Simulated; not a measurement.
## P2Ru (Pnnm): band gap by G0W0 on LDA

Aim: the quasiparticle gap of P2Ru (Pnnm), starting from LDA.

Method: LDA, then G0W0 on it, plane waves, PAW.

### Step 1. Starting point

The structure is orthorhombic, space group Pnnm (No. 58). The conventional cell has a = 5.117 Å, b = 5.891 Å, c = 2.871 Å, α = 90.00°, β = 90.00°, γ = 90.00°. Nearest to P lie 1 P at 2.23 Å and 3 Ru at 2.35 to 2.37 Å. Nearest to Ru lie 6 P at 2.35 to 2.37 Å. Farther neighbours are not listed.

The cell and positions come from the Crystallography Open Database and are kept as given unless a step says otherwise.

The logs state that the PAW files were generated under PBE.

### Step 2. Bands along the symmetry lines

Levels along a band path and on the mesh show where this functional puts the band edges.

This step: DFT, LDA, plane waves, PAW; PAW set soft_1.

File input.yaml:

```yaml
crystal:
  lattice:
    - [5.1169, 0.0, 0.0]
    - [0.0, 5.8915, 0.0]
    - [0.0, 0.0, 2.8709]
  atoms:
    - { symbol: P, position: [0.1617, 0.3727, 0.0] }
    - { symbol: P, position: [0.8383, 0.6273, 0.0] }
    - { symbol: P, position: [0.6617, 0.1273, 0.5] }
    - { symbol: P, position: [0.3383, 0.8727, 0.5] }
    - { symbol: Ru, position: [0.0, 0.0, 0.0] }
    - { symbol: Ru, position: [0.5, 0.5, 0.5] }
kpoints:
  mp_grid: { grid: [4, 4, 8] }
  band_path:
    path:
      - [[0.0, 0.0, 0.0], [0.5, 0.0, 0.0], [0.5, 0.5, 0.0], [0.0, 0.5, 0.0], [0.0, 0.0, 0.0], [0.0, 0.0, 0.5], [0.5, 0.0, 0.5], [0.5, 0.5, 0.5], [0.0, 0.5, 0.5], [0.0, 0.0, 0.5]]
      - [[0.5, 0.0, 0.0], [0.5, 0.0, 0.5]]
      - [[0.0, 0.5, 0.0], [0.0, 0.5, 0.5]]
      - [[0.5, 0.5, 0.0], [0.5, 0.5, 0.5]]
    npoints: 10
hamiltonian:
  xc: lda
  pseudopotentials: { kind: paw, paw: { folder: soft_1 }, xc_functional: pbe }
scf:
  occupations: { method: fermi_dirac, width: 0.02 }
  n_extra_bands: 6
output:
  eigenvalues: true
```

Run with:

```console
$ dft run input.yaml --threads 24 --pin off --max-ram 82944MiB --backend cuda --events-out ev --progress --plain --runs-dir out --devices 1 --max-vram 78GiB
```

Numbers of over 12 decimals in the logs are rounded to 6 here.

Output:

```text
scf.n_extra_bands = 6 over 26 filled bands (N_el = 52.0): the run solves 32 bands
GPUs: using 1 of 1 available (devices: 1).
Engine: dft, aarch64-unknown-linux-gnu
Pseudopotentials: kind: paw
Pseudopotential: P, paw, valence charge 5, recommended cutoff 420 eV (normal), soft_1/P.paw
Pseudopotential: Ru, paw, valence charge 16, recommended cutoff 420 eV (normal), soft_1/Ru.paw
Functional definition: SPW92
  exchange = slater_x
  correlation = pw_c
device memory: the entry about to start is reckoned to put 2.3 GiB on a device that reports 171.9 GiB free (of which the cap on the GPU budget leaves the run 78.0 GiB)
GPU FFT provider: cuFFT
GPU libraries: cuBLAS 13.8.1, cuFFT 12.4.0, cuSOLVER 12.3.2
GPU matrix products: emulated (plane waves: as basis.precision tells), large ones in fixed point in workspaces of 1.00 GiB
Crystal: 6 atoms, lattice volume = 86.547 Å³
Basis set: ecut = 420 eV, 1671 PW (Γ)
Bands: 32, of which v1, the nominal top of the filled ones, is band 26 counted from 1 (25 counted from 0)
Symmetry: 8 space group operations
Space group: Pnnm (ITA 58), of the structure as read, at distance tolerance 4.4e-5 Å
k-points: 45 of 128
Non-local potential: P, projectors of the file, l = 0: 2, l = 1: 2, l = 2: 1
Non-local potential: Ru, projectors of the file, l = 0: 3, l = 1: 2, l = 2: 2, l = 3: 1
PAW form: soft (Blöchl's): semilocal exchange-correlation on the pseudo side does not see the compensation charge
PAW frozen core: P, regenerated for the run's functional, and the local potential with it (the file was generated under x = pbe(κ = 0.804, μ = 0.219515), c = pbe(β = 0.066725))
PAW frozen core: Ru, regenerated for the run's functional, and the local potential with it (the file was generated under x = pbe(κ = 0.804, μ = 0.219515), c = pbe(β = 0.066725))
PAW one-centre angular grid: P, 110 points (default); XC on 64 Gauss nodes
PAW one-centre angular grid: Ru, 590 points (default); XC on 64 Gauss nodes
Initial density: superposition of atomic densities (chi_scale 0.1, normalization cell, long waves kept (reshape's long-wave potential 0.00 eV rms))
Initial wavefunctions: pseudopotential atomic-orbital guess
GPU buffer pool allocated for 28800 grid points (all kernels)
GPU transforms: local potential and band sums: pruned to the plane-wave sphere, on 36×40×20
Functional: x = slater, c = lda
SCF iter   1: F=—  HF=-14426.518166 eV  |F-HF|=—  |Δ(HF+E_count)|=         —  Δρ=9.54e-2  dr2=7.73e0  ethr=3.10e-3  ⟨swp⟩=9.5  Hψ=7904  notcnv=0
preconditioner: auto → Resta (q_TF=auto, 2.506 Å⁻¹)  ε∞=10.2  [insulator: Δε(μ)=0.579 eV  Ē_g=7.907 eV  σ=0.020 eV  W_gap=1.00  n_scr=22 (ndim 8)  ℏωp=23.9 eV  f_vac=0.000  D(μ)=0.00/eV (n_scr^D=0)  ε∞_Penn≈10.2]
SCF iter   2: F=—  HF=-14425.079221 eV  |F-HF|=—  |Δ(HF+E_count)|=    1.44e0  Δρ=4.28e-2  dr2=1.21e0  ethr=3.10e-3  ⟨swp⟩=3.0  Hψ=2997  notcnv=0  defer=42
SCF iter   3: F=—  HF=-14424.779915 eV  |F-HF|=—  |Δ(HF+E_count)|=   2.99e-1  Δρ=8.03e-3  dr2=4.06e-2  ethr=2.32e-3  ⟨swp⟩=2.1  Hψ=2115  notcnv=0  defer=42
SCF iter   4: F=—  HF=-14424.771069 eV  |F-HF|=—  |Δ(HF+E_count)|=   8.85e-3  Δρ=1.08e-3  dr2=1.05e-3  ethr=7.82e-5  ⟨swp⟩=3.0  Hψ=2858  notcnv=0  defer=67
SCF iter   5: F=—  HF=-14424.770954 eV  |F-HF|=—  |Δ(HF+E_count)|=   1.16e-4  Δρ=2.60e-4  dr2=6.34e-5  ethr=2.03e-6  ⟨swp⟩=2.3  Hψ=2473  notcnv=0  defer=67
SCF iter   6: F=—  HF=-14424.770881 eV  |F-HF|=—  |Δ(HF+E_count)|=   7.20e-5  Δρ=5.16e-5  dr2=2.33e-6  ethr=1.22e-7  ⟨swp⟩=2.3  Hψ=2056  notcnv=0  defer=67
SCF iter   7: F=-14424.770881 eV  HF=-14424.770881 eV  |F-HF|=7.50e-9  |Δ(HF+E_count)|=   4.18e-7  Δρ=6.29e-6  dr2=3.34e-8  ethr=1.92e-10  ⟨swp⟩=8.0  Hψ=5733  notcnv=0
SCF 1 converged in 7 iterations: F = -14424.770881 eV  dr2 = 3.34e-8
  greatest PAW one-centre occupation: 1.000 electrons in one spin orbital (limit 2), on the Ru atom at site 5 (counted from 0), in its partial waves of l = 0
device memory: the entry about to start is reckoned to put 4.1 GiB on a device that reports 171.9 GiB free (of which the cap on the GPU budget leaves the run 78.0 GiB)
NSCF: frozen V_eff on 124 k-points, pencils in batches of 32, up to order 144
SCF converged after 7 iterations
Free energy (F): -14424.770881 eV
Harris-Foulkes:  -14424.770881 eV  (|F-HF|=7.50e-9)
Internal energy: -14424.770881 eV  (E = F + TS)
E sigma→0 (E₀):  -14424.770881 eV
Entropy (-TS):   -0.000000 eV (-0.000 meV/atom)
Fermi energy:    13.821302 eV
--- Per-component energies (eV) ---
  E_band       = -257.505539
  E_kinetic    = 1208.317961
  E_local      = -4244.242310  (includes V_loc(G=0)·N_el)
  E_nonlocal   = 968.288528
  E_hartree    = 1552.806443
  E_xc         = -633.006748
  E_vxc        = -682.309384  (∫ρ·V_xc dr)
  E_paw        = -8881.712166  (= ΣΔE_a)
  E_vpaw       = -613.168512  (= ΣTr[D̂ρ^β])
  E_aug_tail   = 0.001115  (compensation charges beyond the density's cutoff)
  E_ewald      = -4396.836480
  E_core_change = 1.612775  (= ΣΔE_core)
  E_smearing   = -0.000000  (= −TS)
  E_closure    = 0.000000  (closes the sum)
  Σ components = -14424.770881   (vs F -14424.770881, Δ=0.00e0)
--- Band table (eV; the first three rows and the last of 45) ---
  k-point 0: bands = [... 22 lower, 12.3714, 12.7511, 13.0517, 13.3159, 15.1493, 16.6596, 17.0372, 17.5378, ... 2 higher]
  k-point 1: bands = [... 22 lower, 12.3322, 12.5061, 12.6037, 13.0595, 14.3536, 15.5135, 16.9713, 17.5368, ... 2 higher]
  k-point 2: bands = [... 22 lower, 12.2085, 12.2753, 12.5288, 12.7050, 14.0451, 14.3877, 16.6973, 16.7695, ... 2 higher]
  k-point 44: bands = [... 22 lower, 12.0503, 12.0503, 13.2975, 13.2975, 15.1306, 15.1306, 16.2853, 16.2853, ... 2 higher]
```

Elapsed: 1.3 s, on 1 × NVIDIA GB200 (shared by 2 runs) with 24 threads of Arm Neoverse V2, shared host; peak memory 1.1 GiB; 3 s of CPU time.

This step gave:

| Quantity | Value |
| --- | --- |
| filled bands | 26 |
| gap | 0.4555 eV |
| valence top at | T |
| conduction bottom at | k = (0.000, 0.000, 0.250) |
| least direct gap | 0.9482 eV |

Over mesh and path the gap is 0.456 eV, from k = (0.000, 0.500, 0.500) to k = (0.000, 0.000, 0.250). The least direct gap found is 0.948 eV, at k = (0.000, 0.250, 0.250).

Electronic bands along the path, in eV, zero at the top of the highest nominally filled band:

```tsv
point	band 23	band 24	band 25	band 26	band 27	band 28	band 29	band 30
Γ	-1.22	-0.84	-0.54	-0.27	1.56	3.07	3.45	3.95
halfway	-1.01	-0.87	-0.59	-0.36	2.28	3.10	3.61	4.31
X	-1.05	-1.05	-0.52	-0.52	3.81	3.81	3.86	3.86
halfway	-1.04	-1.04	-0.46	-0.46	3.23	3.23	3.95	3.95
S	-0.50	-0.50	-0.40	-0.40	2.62	2.62	4.10	4.10
halfway	-0.98	-0.98	-0.50	-0.50	2.91	2.91	3.19	3.19
Y	-0.62	-0.62	-0.62	-0.62	2.76	2.76	3.06	3.06
halfway	-1.14	-0.83	-0.59	-0.45	2.00	3.10	3.23	3.57
Γ	-1.22	-0.84	-0.54	-0.27	1.56	3.07	3.45	3.95
halfway	-1.38	-1.31	-1.06	-0.88	0.46	0.80	3.11	3.18
Z	-1.09	-1.09	-0.90	-0.90	1.16	1.16	3.02	3.02
halfway	-1.66	-1.66	-1.11	-1.11	1.68	1.68	3.05	3.05
U	-2.08	-2.08	-1.24	-1.24	2.04	2.04	3.31	3.31
halfway	-1.59	-1.59	-0.73	-0.73	1.84	1.84	2.93	2.93
R	-1.54	-1.54	-0.29	-0.29	1.54	1.54	2.70	2.70
halfway	-1.57	-1.57	-0.53	-0.53	1.43	1.43	2.65	2.65
T	-1.95	-1.95	0.00	0.00	1.33	1.33	1.92	1.92
halfway	-1.35	-1.35	-1.05	-1.05	1.26	1.26	2.62	2.62
Z	-1.09	-1.09	-0.90	-0.90	1.16	1.16	3.02	3.02
jump to X	-1.05	-1.05	-0.52	-0.52	3.81	3.81	3.86	3.86
halfway	-1.55	-1.55	-1.22	-1.22	1.85	1.85	2.90	2.90
U	-2.08	-2.08	-1.24	-1.24	2.04	2.04	3.31	3.31
jump to Y	-0.62	-0.62	-0.62	-0.62	2.76	2.76	3.06	3.06
halfway	-1.47	-1.47	-0.25	-0.25	1.10	1.10	3.35	3.35
T	-1.95	-1.95	0.00	0.00	1.33	1.33	1.92	1.92
jump to S	-0.50	-0.50	-0.40	-0.40	2.62	2.62	4.10	4.10
```

### Step 3. G0W0 on the 4×4×6 mesh

G0W0 replaces the xc potential by a self-energy built once from the orbitals of the start. Levels are corrected in the window of bands that the input names, at points of the mesh.

This step: G0W0 on LDA, plane waves, PAW; PAW set soft_1.

input.yaml, the sections that differ from step 2:

```yaml
kpoints:
  mp_grid: { grid: [4, 4, 6] }
scf:
  occupations: { method: fixed }
gw:
  n_empty_bands: 555
  ecut_chi: 200.0
  qp_bands: [v2, c2]
  qp_kpoints: band_edges
  screening: { model: contour_deformation }
# crystal, hamiltonian: as in step 2
# output: removed
```

Output:

```text
GPUs: using 1 of 1 available (devices: 1).
[...]
Crystal: 6 atoms, lattice volume = 86.547 Å³
Basis set: ecut = 420 eV, 1671 PW (Γ)
Bands: 32, of which v1, the nominal top of the filled ones, is band 26 counted from 1 (25 counted from 0)
Symmetry: 8 space group operations
[...]
k-points: 36 of 96
[...]
SCF iter   1: F=—  HF=-14426.516158 eV  |F-HF|=—  |Δ(HF+E_count)|=         —  Δρ=9.56e-2  dr2=7.77e0  ethr=3.10e-3  ⟨swp⟩=4.9  Hψ=4795  notcnv=0  defer=134
[...]
SCF iter   8: F=-14424.761857 eV  HF=-14424.761857 eV  |F-HF|=6.77e-10  |Δ(HF+E_count)|=   1.14e-8  Δρ=2.37e-6  dr2=4.03e-9  ethr=1.92e-10  ⟨swp⟩=11.2  Hψ=5081  notcnv=0
SCF 1 converged in 8 iterations: F = -14424.761857 eV  dr2 = 4.03e-9
[...]
NSCF: frozen V_eff on 36 k-points, pencils in batches of 32, up to order 128
the band table was solved once the SCF had ended and its energy, with any forces and stress, was formed, with the checks that follow a solve (4906 applications of the Hamiltonian). They found nothing against the state; the energy, forces and stress were not computed again (output.eigenvalues in the input reference)
concurrent solve slots: 18 of 24 are kept, ahead of what memory takes: no pass of the eigensolver takes more rounds on 18
[...]
NSCF: frozen V_eff on 36 k-points
G₀W₀ screening: q 1/36
[... further progress lines ...]
SCF converged after 8 iterations
Free energy (F): -14424.761857 eV
[...]
18    28     15.0646   -16.0781    -3.9905   -20.4313  0.7410    15.4298    15.4273  root
    19    25     12.8120   -20.6953     1.9756   -18.6142  0.7513    12.7063    12.7065  root
    19    26     12.8793   -21.2634     2.0716   -19.1198  0.7477    12.8072    12.8073  root
    19    27     14.9970   -18.3531    -4.2622   -23.1230  0.7284    15.5109    15.5047  root
    19    28     15.2608   -19.0609    -4.5628   -24.1599  0.7158    15.8050    15.7970  root
    20    25     13.0857   -26.7061     3.2556   -23.6462  0.7170    13.2806    13.2814  root
    20    26     13.0857   -26.7061     3.2556   -23.6462  0.7170    13.2806    13.2814  root
    20    27     16.5035   -15.9624    -4.3575   -20.7658  0.7534    16.9524    16.9493  root
    20    28     16.5035   -15.9624    -4.3575   -20.7658  0.7534    16.9524    16.9493  root
    21    25     13.1303   -23.2082     2.2405   -21.0314  0.7384    13.1940    13.1941  root
    21    26     13.1303   -23.2082     2.2405   -21.0314  0.7384    13.1940    13.1941  root
    21    27     15.3823   -14.5745    -3.7949   -18.6350  0.7505    15.6492    15.6480  root
    21    28     15.3823   -14.5745    -3.7949   -18.6350  0.7505    15.6492    15.6480  root
    22    25     13.1399   -20.2668     1.4905   -18.7013  0.7528    13.0650    13.0651  root
    22    26     13.1399   -20.2668     1.4905   -18.7013  0.7528    13.0650    13.0651  root
    22    27     14.7745   -17.0588    -3.8472   -21.3084  0.7424    15.1797    15.1769  root
    22    28     14.7745   -17.0588    -3.8472   -21.3084  0.7424    15.1797    15.1769  root
    23    25     13.0598   -18.0416     1.1759   -16.6550  0.7653    12.8485    12.8491  root
    23    26     13.0598   -18.0416     1.1759   -16.6550  0.7653    12.8485    12.8491  root
    23    27     15.0120   -18.7363    -4.3702   -23.6374  0.7250    15.5501    15.5429  root
    23    28     15.0120   -18.7363    -4.3702   -23.6374  0.7250    15.5501    15.5429  root
    24    25     13.0650   -26.8078     3.3996   -23.5917  0.7150    13.2478    13.2486  root
    24    26     13.0650   -26.8078     3.3996   -23.5917  0.7150    13.2478    13.2486  root
    24    27     17.3951   -11.0126    -4.7925   -16.0667  0.7633    17.6579    17.6568  root
    24    28     17.3951   -11.0126    -4.7925   -16.0667  0.7633    17.6579    17.6568  root
    25    25     12.8598   -20.3368     1.9024   -18.3403  0.7491    12.7655    12.7657  root
    25    26     12.8598   -20.3368     1.9024   -18.3403  0.7491    12.7655    12.7657  root
    25    27     15.9158   -14.2555    -4.3247   -18.9014  0.7489    16.2384    16.2370  root
    25    28     15.9158   -14.2555    -4.3247   -18.9014  0.7489    16.2384    16.2370  root
    28    25     13.1250   -26.9972     3.3244   -23.8741  0.7167    13.3254    13.3262  root
    28    26     13.1250   -26.9972     3.3244   -23.8741  0.7167    13.3254    13.3262  root
    28    27     16.8213   -14.4785    -4.5252   -19.3864  0.7546    17.2060    17.2040  root
    28    28     16.8213   -14.4785    -4.5252   -19.3864  0.7546    17.2060    17.2040  root
    29    25     13.0452   -21.1091     1.9210   -19.1527  0.7466    13.0098    13.0099  root
    29    26     13.0452   -21.1091     1.9210   -19.1527  0.7466    13.0098    13.0099  root
    29    27     15.7346   -14.1616    -4.2415   -18.7112  0.7518    16.0443    16.0426  root
    29    28     15.7346   -14.1616    -4.2415   -18.7112  0.7518    16.0443    16.0426  root
    31    25     12.8634   -20.6054     1.9097   -18.6065  0.7507    12.7740    12.7742  root
    31    26     12.8634   -20.6054     1.9097   -18.6065  0.7507    12.7740    12.7742  root
    31    27     15.4235   -19.1385    -4.7213   -24.3926  0.7122    15.9652    15.9563  root
[...]
33    25     13.5380   -18.7977     1.2914   -17.3530  0.7659    13.3844    13.3847  root
    33    26     13.5380   -18.7977     1.2914   -17.3530  0.7659    13.3844    13.3847  root
    33    27     15.4989   -14.7742    -4.1175   -19.2248  0.7549    15.8337    15.8320  root
    33    28     15.4989   -14.7742    -4.1175   -19.2248  0.7549    15.8337    15.8320  root
    34    25     13.0571   -20.9604     1.9165   -18.9743  0.7480    12.9875    12.9876  root
    34    26     13.0571   -20.9604     1.9165   -18.9743  0.7480    12.9875    12.9876  root
    34    27     14.6210   -17.6879    -3.9081   -22.0608  0.7434    15.0893    15.0859  root
    34    28     14.6210   -17.6879    -3.9081   -22.0608  0.7434    15.0893    15.0859  root
    35    25     13.2976   -18.8233     1.3935   -17.2328  0.7624    13.1001    13.1006  root
    35    26     13.2976   -18.8233     1.3935   -17.2328  0.7624    13.1001    13.1006  root
    35    27     15.1270   -19.0132    -4.3656   -23.9160  0.7240    15.6713    15.6642  root
    35    28     15.1270   -19.0132    -4.3656   -23.9160  0.7240    15.6713    15.6642  root
```

Wall time 29 s (1 × NVIDIA GB200 (shared by 2 runs) with 24 threads); peak memory 3.7 GiB; 1.8 min of CPU time.

Numbers from this step:

| Item | Value |
| --- | --- |
| bands summed | 581 |
| RPA ε∞ on this mesh (eigenvalues) | 17.23, 21.31, 22.17 |
| plane waves in the screening matrix | 549 |
| q-points in the mesh | 96 |
| G0W0 gap over the corrected points | 0.8948 eV |
| k of the valence top | 0, 0, 0 |
| k of the conduction bottom | 0, 0, 0.1667 |
| starting gap on the mesh | 0.5418 eV |
| Z at the valence top | 0.7188 |
| Z at the conduction bottom | 0.7516 |
| least direct G0W0 gap over the corrected points | 1.358 eV |

Over 29 of 36 irreducible mesh points the G0W0 gap is 0.895 eV, from k = Γ to k = (0.000, 0.000, 0.167). The LDA gap of this run on the mesh is 0.542 eV. Other states bound it: the two that bound the G0W0 gap lie 0.819 eV apart in LDA, so state for state the correction is 0.895 − 0.819 = +0.076 eV, while gap against gap it is 0.895 − 0.542 = +0.353 eV. The start of this run differs from the step before in mesh (4×4×8 and 4×4×6).

Labels follow the order of the start: v1 is the top filled band, c1 the lowest empty one; levels that stay degenerate share a row, the window can cut a multiplet, doubted levels are not marked in this list, bands outside the window were not corrected, and the list may be a part of the corrected levels. The levels before and after the correction (eV, zero at the valence-band top of each column):

```tsv
	conduction bottom	valence top
Kohn-Sham	0.54	0.00
G0W0	0.89	0.00
```

```tsv
	level	occupation	energy (eV)
Kohn-Sham	Γ v2	2	-0.541
Kohn-Sham	Γ v1	2	-0.277
Kohn-Sham	Γ c1	0	1.562
Kohn-Sham	Γ c2	0	3.072
Kohn-Sham	(0 0 0.167) v2	2	-1.155
Kohn-Sham	(0 0 0.167) v1	2	-0.687
Kohn-Sham	(0 0 0.167) c1	0	0.542
Kohn-Sham	(0 0 0.167) c2	0	1.416
G0W0	Γ v2	2	-0.278
G0W0	Γ v1	2	0.000
G0W0	Γ c1	0	1.725
G0W0	Γ c2	0	3.292
G0W0	(0 0 0.167) v2	2	-0.922
G0W0	(0 0 0.167) v1	2	-0.503
G0W0	(0 0 0.167) c1	0	0.895
G0W0	(0 0 0.167) c2	0	1.662
```

The parts of the quasiparticle energy for the two states that bound the G0W0 gap, in eV on the run's own scale (QP = start + Σx + Σc − Vxc, with Σc at the quasiparticle energy):

```tsv
edge	k	band	start	Σx	Σc	Vxc	Z	QP
valence top	Γ	26	13.312	−27.478	3.268	−24.431	0.719	13.533
conduction bottom	(0.000, 0.000, 0.167)	27	14.131	−15.963	−3.070	−19.328	0.752	14.427
```

(Continued in part 2 of 2.)

[Paths, hosts, dates, memory and timing lines, banners, echoed tables and standing remarks are left out of the program output.]

[Logs are printed without paths, hosts, clocks, repeated set-up lines and the standing remarks that a program may print on its own settings, such as how far it seeks lower states.]

[Runs of the session that timed out or met a known fault of the program may be left out.]

[Cells called generated may have been cut or substituted from an entry of the Crystallography Open Database or the Materials Project.]

[Hosts, paths, dates, database ids (printed as entryN), source tags and the programs' standing remarks are cut or masked in the printed files.]

[Where an RPA ε∞ is given, it is that of the G0W0 mesh and is not shown converged in it. Names of k-points follow the symmetry that the program found, which can be lower than the space group named. Band edges on a path are those of the sampled points; other points can move an edge, and change direct to indirect where valleys lie close.]

[Hybrid gaps are those of their k-mesh and are not shown converged in it.]
